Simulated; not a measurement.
# MgCl2 (model structure): second-harmonic generation and kin

Aim: the second-order susceptibility of MgCl2 (model structure), which has no centre of inversion. The structure is a model built here, which may or may not match a known phase.

Program: an electronic-structure code. Level of theory: DFT, PBE, plane-wave PAW, default files, scalar-relativistic, independent-particle optical response without local fields. Results are calculated unless marked as measured.

This is a report of a sequence of runs, with most program output left out.

## (1) The starting structure

The cell holds 3 atoms: 2 Cl and 1 Mg. Its edges and angles: a = 4.045 Å, b = 4.045 Å, c = 29.505 Å, α = 90.0°, β = 90.0°, γ = 90.0°. All Cd replaced by Mg in a single layer of CdCl2. Vacuum lies along c. The height across the vacuum is the one that the program set for its solve, not the one typed.

## (2) Relaxation

The structure was built or cut out here, so it is relaxed before any spectrum is computed.

This step: DFT, PBE, plane-wave PAW, default files, scalar-relativistic, relaxation.

Contents of input.yaml:

```yaml
crystal:
  lattice:
    - [4.04544321, 0.0, 0.0]
    - [0.0, 4.04544321, 0.0]
    - [0.0, 0.0, 18.87485745]
  atoms:
    - { symbol: Cl, position: [0.5, 0.0, 0.42443512] }
    - { symbol: Cl, position: [0.0, 0.5, 0.57556488] }
    - { symbol: Mg, position: [0.0, 0.0, 0.5] }
  periodic: [true, true, false]
kpoints:
  mp_grid: { grid: [7, 7, 1] }
scf:
  occupations: { method: fermi_dirac, width: 0.05 }
hamiltonian:
  xc: pbe
  pseudopotentials: { kind: paw }
output:
  forces: true
  stress: true
relax:
  f_tol: 0.02
  max_steps: 50
  cell: {}
```

Launch:

```sh
$ dft run input.yaml --threads 4 --pin off --max-ram 8192MiB --backend cpu --events-out ev --progress --plain --runs-dir out
```

Elapsed: 6.9 s, on 4 threads of Intel Xeon 6975P-C (Granite Rapids), shared host; peak memory 0.69 GiB.

With the open boundary the program solves in a cell lengthened to 29.5 Å along the normal; volumes below are of that cell.

Step by step:

```
step  energy less that of the first step (eV)  largest force component (eV/Å)  volume (Å³)
   1                                   0.0000                          0.6754       482.87
   2                                  -0.1102                          0.1311       476.88
   3                                  -0.1209                          0.0462       468.81
   4                                  -0.1250                          0.0590       462.19
   5                                  -0.1291                          0.0069       448.48
  6*                                  -0.1291                          0.0069       448.48
```

Relaxation steps marked * repeat the geometry before them on a plane-wave basis chosen anew for their cell, so energy and pressure can jump there.

The run keeps the 8 symmetry operations that it works with, so distortions that break them were not tested.

```
cell as run  before  after  change
      a (Å)   4.045  3.899  -3.6 %
      b (Å)   4.045  3.899  -3.6 %
```

The atoms that moved most (Å, along periodic axes as changes of fractional coordinates times the final cell, across vacuum about the mean position):

```
atom     dx     dy      dz  length
 Cl1  0.000  0.000   0.078   0.078
 Cl2  0.000  0.000  -0.078   0.078
```

Final coordinates:

```xyz
3
Lattice="3.8987 0.0000 0.0000 0.0000 3.8987 0.0000 0.0000 0.0000 29.5051" Properties=species:S:1:pos:R:3
Cl    1.9494    0.0000    8.0894
Cl    0.0000    1.9494   10.7854
Mg    0.0000    0.0000    9.4374
```

The relaxation ends with a largest force component of 0.0069 eV/Å.

## (3) Ground state and bands

The self-consistent density comes first; it also tells whether there is a gap, which decides the occupations and the need for a Drude term.

This step: DFT, PBE, plane-wave PAW, default files, scalar-relativistic, ground state.

Contents of input.yaml:

```yaml
crystal:
  lattice:
    - [3.8987323483, 0.0, 0.0]
    - [0.0, 3.8987323483, 0.0]
    - [0.0, 0.0, 17.7]
  atoms:
    - { symbol: Cl, position: [0.5, 0.0, 0.4238429944] }
    - { symbol: Cl, position: [0.0, 0.5, 0.5761570056] }
    - { symbol: Mg, position: [0.0, 0.0, 0.5] }
kpoints:
  mp_grid: { grid: [7, 7, 1] }
  band_path:
    path: [[0.5, 0.5, 0.0], [0.0, 0.0, 0.0], [0.0, 0.5, 0.0], [0.5, 0.5, 0.0]]
    npoints: 20
scf:
  occupations: { method: fermi_dirac, width: 0.05 }
  n_extra_bands: 7
hamiltonian:
  xc: pbe
  pseudopotentials: { kind: paw }
output:
  forces: true
  stress: true
  populations: true
  write_bands: true
  write_density: true
  write_potential: true
  elf: true
  volumetric_format: npy
```

The job ended after 2.9 s (4 threads; peak memory 0.58 GiB; 10 s of CPU time).

Read-outs, printed or worked out from the files:

```
free energy                  : -4088.1608 eV
Fermi energy                 : -2.800 eV
gap by band count            : 5.299 eV
electrons                    : 24
symmetry operations          : 8
gap on the k-mesh            : 5.299 eV
gap on the path              : 5.295 eV
least direct gap on the path : 5.389 eV
```

There is a gap, 5.29 eV on the path. The cell is left with forces up to 0.01 eV/Å after its relaxation.

## (4) Spectrum

With the density converged, the vertical transitions are summed over the zone.

This step: DFT, PBE, plane-wave PAW, default files, scalar-relativistic, independent-particle optical response without local fields.

input.yaml, the sections that differ from step 3:

```yaml
kpoints:
  mp_grid: { grid: [7, 7, 1] }
scf:
  occupations: { method: fixed }
output:
  optics:
    e_range: [0, 10]
    de: 0.05
    sigma: 0.15
    nscf_kmesh: { grid: [12, 12, 1] }
    bands: { spectra_wanted_up_to: 10 }
# crystal, hamiltonian: as in step 3
```

Run time: 9 s. Hardware: 4 threads; peak memory 0.82 GiB.

Read-outs, printed or worked out from the files:

| Item | Value |
| --- | --- |
| static polarisability along x | 0.7769 Å |
| onset (0.5 % absorbance, or the direct gap if higher) | 5.389 eV |
| strongest absorbance peak | 9.208 eV |
| peak absorbance | 11.23 % |
| least direct gap on the mesh | 5.389 eV |
| bands summed | 31 |
| spectra valid up to | 13.97 eV |
| program's estimate of the k-sum error in Im epsilon | 1 % |
| electrons in the f-sum | 10.46 |

The absorbance of the free sheet, E ∥ x or y by photon energy; read off at these points:

photon energy (eV), absorbance of the free sheet, E ∥ x or y (%) and a bar:
```
    5.000        0.0 
    5.250        0.1 
    5.500        0.9 ##
    5.750        0.9 ##
    6.000        0.9 ##
    6.250        0.9 ##
    6.500        1.4 ####
    6.750        2.4 ######
    7.000        2.6 #######
    7.250        3.1 ########
    7.500        4.8 #############
    7.750        8.0 #####################
    8.000        9.3 #########################
    8.050        9.4 #########################
    8.250        8.9 ########################
    8.500        7.2 ###################
    8.750        7.1 ###################
    9.000        8.9 ########################
    9.200       11.2 ##############################
    9.250       11.0 ##############################
    9.500        6.5 #################
    9.750        7.0 ###################
   10.000        9.1 ########################
```

The most distinct maxima of the absorbance of the free sheet, E ∥ x or y lie at 8.05 and 9.20 eV, the highest at 9.2 eV. 

## (5) Second-order susceptibility

Perturbation theory gives the static χ(2) as a third derivative of the energy, with local fields and without empty bands; it vanishes with a centre of inversion.

This step: DFT, PBE, plane-wave PAW, default files, scalar-relativistic, static second-order response by perturbation theory.

input.yaml, the sections that differ from step 4:

```yaml
crystal:
  lattice:
    - [3.8987323483, 0.0, 0.0]
    - [0.0, 3.8987323483, 0.0]
    - [0.0, 0.0, 17.7]
  atoms:
    - { symbol: Cl, position: [0.5, 0.0, 0.4238429944] }
    - { symbol: Cl, position: [0.0, 0.5, 0.5761570056] }
    - { symbol: Mg, position: [0.0, 0.0, 0.5] }
  periodic: [true, true, false]
dielectric:
  raman: true
# kpoints, scf, hamiltonian: as in step 4
# output: removed
```

Wall time 1.7 min (4 threads); peak memory 2.2 GiB; 6.4 min of CPU time.

Numbers from this step:

| Property | Result |
| --- | --- |
| largest chi(2) component at low energy | 0.1987 nm pm/V |

Static second-order susceptibility; symmetry ties some of these components together, cell value times cell height. Chi2, by row:

```
component  χ(2) (nm·pm/V)
      xxz            -0.2
      yyz             0.2
```

## (6) What came out

- gap on the path: 5.29 eV
- least direct gap on the path: 5.39 eV
- static polarisability along x: 0.777 Å
- onset (0.5 % absorbance, or the direct gap if higher): 5.39 eV
- strongest absorbance peak: 9.21 eV
- peak absorbance: 11.2 %
- largest chi(2) component at low energy (second-order susceptibility): 0.199 nm pm/V

In words: The largest component at low energy is 0.199 nm pm/V. In the base spectrum excitons and phonon-assisted transitions are missing, and so are local fields; PBE gaps are as a rule too small, which pulls the onset down and the polarisability up. In the base run ε includes the program's bounded estimate of what the bands above those summed add. In the base run the cell is 17.7 Å high, and the in-plane polarisability is (ε − 1) times that height over 4π; a run in another cell uses its own height.

[Logs are printed without paths, hosts, clocks, repeated set-up lines and the standing remarks that a program may print on its own settings, such as how far it seeks lower states.]

[Hosts, paths, dates, database ids (printed as entryN), source tags and the programs' standing remarks are cut or masked in the printed files.]
